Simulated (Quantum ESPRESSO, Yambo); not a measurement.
Planning a run of Yambo 5.3.0 on AlN (F-43m). The input:

```
HF_and_locXC
gw0
dyson
ppa
em1d
rim_cut
RandQpts= 1000000
RandGvec= 1 RL
EXXRLvcs= 72 Ry
VXCRLvcs= 288 Ry
Chimod= "HARTREE"
% BndsRnXp
 1 | 90 |
%
NGsBlkXp= 15.5 Ry
% LongDrXp
 1 | 1 | 1 |
%
% GbndRnge
 1 | 90 |
%
DysSolver= "n"
ExtendOut
PPAPntXp= 27.21138 eV
% QPkrange
 1 | 8 | 2 | 8 |
%
GfnQPdb= "E < ./gw1/ndb.QP"
```

```sh
OMP_NUM_THREADS=1 mpirun -n 8 yambo -F gw2.in -J gw2,gw1_W -C gw2 > gw2.log
```

The stored states that it reads are on a 4×4×4 mesh. The structure is cubic, space group F-43m (No. 216). The conventional cell has a = 4.368 Å, b = 4.368 Å, c = 4.368 Å, α = 90.00°, β = 90.00°, γ = 90.00°. Nearest to Al lie 4 N at 1.89 Å. Nearest to N lie 4 Al at 1.89 Å. Farther neighbours and most contacts between anions are not listed.

Estimate wall time and host memory on 8 MPI ranks of Arm Neoverse V2, shared host.

It took 47 s; on shared hardware allow 23 s to 93 s. Peak host memory was 2.2 GiB.

The screening grows as filled bands × empty bands × pairs of k points, times the square of the screening basis for the matrix.

[Paths, hosts, dates, memory and timing lines, banners, echoed tables and standing remarks are left out of the program output.]

[Logs are printed without paths, hosts, clocks, repeated set-up lines and the standing remarks that a program may print on its own settings, such as how far it seeks lower states.]

[Runs of the session that timed out or met a known fault of the program may be left out.]

[Hosts, paths, dates, database ids (printed as entryN), source tags and the programs' standing remarks are cut or masked in the printed files.]

[This study's Quantum ESPRESSO runs used version 7.5.]
